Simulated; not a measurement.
# GaAs (F-43m): from the cell to its phonons, part 4 of 4

Wanted: phonon frequencies of GaAs (F-43m) and what follows from them.

DFT LDA, scalar-relativistic, plane waves, PAW; PAW set soft_1.

So far, highest frequency on the path or at a solved wavevector (cm⁻¹): step 7 (phonons on a q mesh) 286. The relaxed cell has a = 5.603 Å (conventional setting).

## (8) The same by displaced supercells

Finite displacements in a 2×2×2 supercell give force constants from forces alone. They are exact at the wavevectors that the supercell holds, where they check the linear-response result.

Input file input.yaml:

```yaml
crystal:
  lattice:
    - [0.0, 2.8016813138, 2.8016813138]
    - [2.8016813138, 0.0, 2.8016813138]
    - [2.8016813138, 2.8016813138, 0.0]
  atoms:
    - { symbol: Ga, position: [0.0, 0.0, 0.0] }
    - { symbol: As, position: [0.25, 0.25, 0.25] }
kpoints:
  mp_grid: { grid: [20, 20, 20] }
hamiltonian:
  xc: lda
  pseudopotentials: { kind: paw, paw: { folder: soft_1 }, xc_functional: pbe }
scf:
  occupations: { method: fixed }
output:
  eigenvalues: true
phonons:
  method: fd
  supercell: [2, 2, 2]
  temperatures: { t_max: 1000, t_step: 50 }
  qpath:
    path:
      - [[0.0, 0.0, 0.0], [-0.5, -0.5, 0.0], [-0.375, -0.375, 0.25]]
      - [[-0.375, 0.0, 0.375], [0.0, 0.0, 0.0], [0.0, 0.0, 0.5], [-0.5, -0.25, 0.25], [-0.5, -0.5, 0.0]]
    npoints: 10
  non_analytic_term:
    high_frequency_dielectric_tensor: [[13.9726, 0.0, 0.0], [0.0, 13.9726, 0.0], [0.0, 0.0, 13.9726]]
    born_effective_charges:
      - { species: Ga, tensor: [[2.0604, 0.0, 0.0], [0.0, 2.0604, 0.0], [0.0, 0.0, 2.0604]] }
      - { species: As, tensor: [[-2.0604, 0.0, 0.0], [0.0, -2.0604, 0.0], [0.0, 0.0, -2.0604]] }
    source: "zone-centre run at this cell"
```

Launch:

```console
$ dft run input.yaml --threads 8 --pin off --max-ram 16384MiB --backend cpu --events-out ev --progress --plain --runs-dir out
```

Numbers of over 12 decimals in the logs are rounded to 6 here.

The program printed:

```text
[...]
Crystal: 16 atoms, lattice volume = 351.865 Å³
Basis set: ecut = 420 eV, 6855 PW (Γ)
Bands: 135, of which v1, the nominal top of the filled ones, is band 112 counted from 1 (111 counted from 0)
Symmetry: 192 space group operations
k-points: 47 of 1000 (time reversal used)
[...]
SCF iter   1: F=—  HF=-67850.460094 eV  |F-HF|=—  |Δ(HF+E_count)|=         —  Δρ=2.14e-8  dr2=1.26e-12  ethr=1.00e-12  ⟨swp⟩=3.0  Hψ=16050  notcnv=0
[...]
SCF iter   2: F=-67850.460094 eV  HF=-67850.460094 eV  |F-HF|=0.00e0  |Δ(HF+E_count)|=    0.00e0  Δρ=1.07e-8  dr2=1.89e-13  ethr=1.00e-12  ⟨swp⟩=3.9  Hψ=17612  notcnv=0
SCF 1 converged in 2 iterations: F = -67850.460094 eV  dr2 = 1.89e-13
[...]
Symmetry: 6 space group operations
k-points: 116 of 1000 (time reversal used)
[...]
SCF iter   8: F=-67850.460062 eV  HF=-67850.460062 eV  |F-HF|=2.91e-11  |Δ(HF+E_count)|=  2.91e-11  Δρ=2.50e-8  dr2=2.29e-12  ethr=1.00e-12  ⟨swp⟩=5.0  Hψ=81575  notcnv=0
SCF 2 converged in 8 iterations: F = -67850.460062 eV  dr2 = 2.29e-12
[...]
SCF iter   4: F=-67850.460062 eV  HF=-67850.460062 eV  |F-HF|=1.46e-11  |Δ(HF+E_count)|=  1.46e-11  Δρ=3.89e-8  dr2=2.22e-12  ethr=1.00e-12  ⟨swp⟩=5.9  Hψ=71303  notcnv=0
SCF 3 converged in 4 iterations: F = -67850.460062 eV  dr2 = 2.22e-12
[...]
SCF iter   8: F=-67850.460059 eV  HF=-67850.460059 eV  |F-HF|=1.46e-11  |Δ(HF+E_count)|=    0.00e0  Δρ=1.50e-8  dr2=1.02e-12  ethr=1.00e-12  ⟨swp⟩=5.3  Hψ=69891  notcnv=0
SCF 4 converged in 8 iterations: F = -67850.460059 eV  dr2 = 1.02e-12
[...]
SCF iter   3: F=-67850.460059 eV  HF=-67850.460059 eV  |F-HF|=0.00e0  |Δ(HF+E_count)|=  2.91e-11  Δρ=3.40e-8  dr2=2.75e-12  ethr=1.00e-12  ⟨swp⟩=5.0  Hψ=76827  notcnv=0
SCF 5 converged in 3 iterations: F = -67850.460059 eV  dr2 = 2.75e-12
[...]
SCF converged after 2 iterations
Free energy (F): -67850.460094 eV
[...]
Internal energy: -67850.460094 eV  (E = F + TS)
E sigma→0 (E₀):  -67850.460094 eV
Fermi energy:    7.971421 eV
[...]
--- Band table (eV; the first three rows and the last of 47) ---
  k-point 0: bands = [... 108 lower, 6.7865, 7.9714, 7.9714, 7.9714, 8.4615, 8.8975, 8.8975, 8.8975, ... 19 higher]
  k-point 1: bands = [... 108 lower, 6.8070, 7.3157, 7.9265, 7.9265, 8.9182, 8.9831, 9.1808, 9.1808, ... 19 higher]
  k-point 2: bands = [... 108 lower, 6.8677, 6.8677, 7.8047, 7.8047, 8.9794, 9.4361, 9.4675, 9.4675, ... 19 higher]
  k-point 46: bands = [... 108 lower, 6.5060, 6.5060, 6.7140, 6.7140, 10.6644, 10.6644, 11.0318, 11.0318, ... 19 higher]
--- Phonons: 4 displaced members + reference (amplitude 0.0025 Å, Σ member SCF iterations 23) ---
  symmetry images taken by strict's conditions (phonons.symmetry_images: auto; settled by the asymmetry read); asymmetry of the core-correction force 2.4e-7 eV/Å at the most on a site, 2.3e-6 eV/Å summed over every site of the supercell
  ASR residual: 2.894e-5 → 0.000e0 eV/Å²; symmetrization residual: 8.821e-6 eV/Å²
  largest component of a force at the reference: 8.7e-18 eV/Å
  ASR residual per site (eV/Å²): 2.89e-5 2.76e-5
  Γ frequencies (cm⁻¹): 0.00 0.00 0.00 268.68 268.68 268.68
[...]
```

The job ended after 3.9 min (8 threads of Intel Xeon at 2.70GHz, shared host; peak memory 4.8 GiB).

This step gave:

```
atoms in the supercell               : 16
sum-rule residual before enforcement : 2.89e-5 eV/Å²
```

Interpolated from a 2×2×2 supercell, rough between the solved points, with the LO-TO term (at Γ the limit along the path; where Γ stands inside the path, tables give the limit on arrival). The phonon branches at the labelled points (cm⁻¹):

```
    point  branch 1  branch 2  branch 3  branch 4  branch 5  branch 6
        Γ         0         0         0       269       269       286
  halfway        54        54       132       262       262       276
        X        75        75       221       236       254       254
  halfway        74        92       217       228       254       258
        U        72       119       204       221       256       264
jump to K        72       119       204       221       256       264
  halfway        47        80       134       264       264       266
        Γ         0         0         0       269       269       286
  halfway        42        42       124       265       265       273
        L        60        60       206       237       262       262
  halfway        69       106       196       229       259       264
        W        95       115       209       209       258       264
  halfway        85        95       215       222       256       260
        X        75        75       221       236       254       254
```

The phonon branches as a text plot (rows in cm⁻¹):

```
    280 |*******                 ***********
    268 |****** **       ***********************   **********
    256 |      *****************              *******************
    244 |           *        **                 *
    232 |            ***    *                    ******        **
    220 |            *******                           **   *****
    208 |           *   ***                      ***     *****
    196 |         **       *                    *   *****
    185 |                   *                  *
    173 |        *           **
    161 |       *                             *
    149 |                      *             *
    137 |      *                *
    125 |                 ***               *
    113 |    **          *   **  *                     *****
    101 |               *      *           *         **     **
     89 |              *          **                     ******
     77 |   *     *********     *         *        **  **     ***
     65 |       **         ****  *  *             *****
     54 |  *   *               *         *   *****
     42 |    **                 ****        *
     30 | * *                     ****  * **
     18 | **                        **   *
      6 |*                           ****
         Γ           X  U|K            Γ         L        W     X
```

Tetrahedra on a 20×20×20 mesh, mean over bins of 5 cm-1. Interpolated from a 2×2×2 supercell, rough between the solved points. The phonon density of states by wavenumber; read off at these points:

wavenumber (cm⁻¹), phonon density of states (1/cm⁻¹/cell) and a bar:
```
        2      0.000 
       12      0.001 
       22      0.002 
       32      0.005 #
       42      0.010 #
       52      0.020 ##
       62      0.043 #####
       72      0.042 #####
       82      0.024 ###
       92      0.017 ##
      102      0.016 ##
      112      0.019 ##
      122      0.011 #
      132      0.004 
      142      0.005 #
      148      0.005 #
      158      0.007 #
      168      0.009 #
      178      0.012 #
      188      0.018 ##
      192      0.028 ###
      198      0.023 ###
      208      0.007 #
      218      0.007 #
      228      0.021 ###
      238      0.022 ###
      248      0.016 ##
      258      0.124 ###############
      262      0.242 ##############################
      268      0.059 #######
      278      0.010 #
      288      0.000
```

At Γ the two methods differ by at most 0.0 cm⁻¹.

## (9) Results

```yaml
space_group_after_relaxation_within_0p01_a: F-43m
volume_per_atom: 22.0 Å³
gap_on_the_k_mesh: 0.490 eV
highest_optical_mode_at_the_zone_centre_no_lo_to_term: 269 cm⁻¹
top_of_the_zone_centre_spectrum_with_the_field: 286 cm⁻¹
lowest_optical_zone_centre_mode: 269 cm⁻¹
mean_high_frequency_dielectric_constant: 14.0
mean_static_dielectric_constant: 15.8
largest_born_charge_third_of_the_trace: 2.06 e
lowest_mode_on_the_q_mesh_acoustic_modes_at_gamma_apart: 50.5 cm⁻¹
highest_frequency_on_the_path_or_at_a_solved_wavevector: 286 cm⁻¹
zero_point_energy_per_atom: 33.7 meV
heat_capacity_at_300_k: 23.2 J/(mol atoms K)
vibrational_entropy_at_300_k: 32.7 J/(mol atoms K)
debye_temperature_second_moment: 369 K
imaginary_modes_on_the_4x4x4_q_mesh: none
```

What this shows: The structure is a minimum as far as tested: no mode is imaginary at the 8 irreducible wavevectors of the 4×4×4 mesh, and the softest away from the acoustic zeros lies at 50 cm⁻¹. Without the field, the optical modes at Γ form one degenerate level at 269 cm⁻¹. With the macroscopic field of the longitudinal modes the top of the zone-centre spectrum lies at 286 cm⁻¹, against 269 cm⁻¹ without it. Lattice motion raises the mean dielectric constant from 13.97 to 15.79. The strongest infrared line is at 269 cm⁻¹. Finite displacements and linear response differ by 0.0 cm⁻¹ in the highest zone-centre mode. With the field response the log warns that the k mesh is coarse for the force constants too, so the frequencies may not be converged. The program warns that the interpolation holds no quadrupole term, so branches close to Γ can be off in this crystal. The PAW files were made for PBE and serve the other functionals too. These are harmonic frequencies at zero temperature: anharmonic shifts, linewidths and thermal expansion are left out.

Comparison with the measured values:

| quantity | measured | LDA, PAW; PAW set soft_1 |
| --- | --- | --- |
| lattice constant a (Å) | 5.653 | 5.603 (-0.9 %) |
| band gap (direct gap) (eV) | 1.418 | 0.49 (-0.93 eV) |

Measured values from pmc:9457441 (2022) and arxiv:0805.2212 (2008).

**Verdict.** The lattice constant a is off by -0.9 %: fair agreement. The band gap is off by -0.93 eV: a clear miss. Local and semilocal functionals usually give gaps below the measured ones. An optical gap can lie under the band gap by the exciton's binding. Zero-point and thermal motion shift the measured gap. The grades are ours: good and fair within 0.7 and 1.5 % for the lattice constant a. Zero-point motion and thermal expansion are not in the computed lattice constants.

[Logs are printed without paths, hosts, clocks, repeated set-up lines and the standing remarks that a program may print on its own settings, such as how far it seeks lower states.]

[Hosts, paths, dates, database ids (printed as entryN), source tags and the programs' standing remarks are cut or masked in the printed files.]
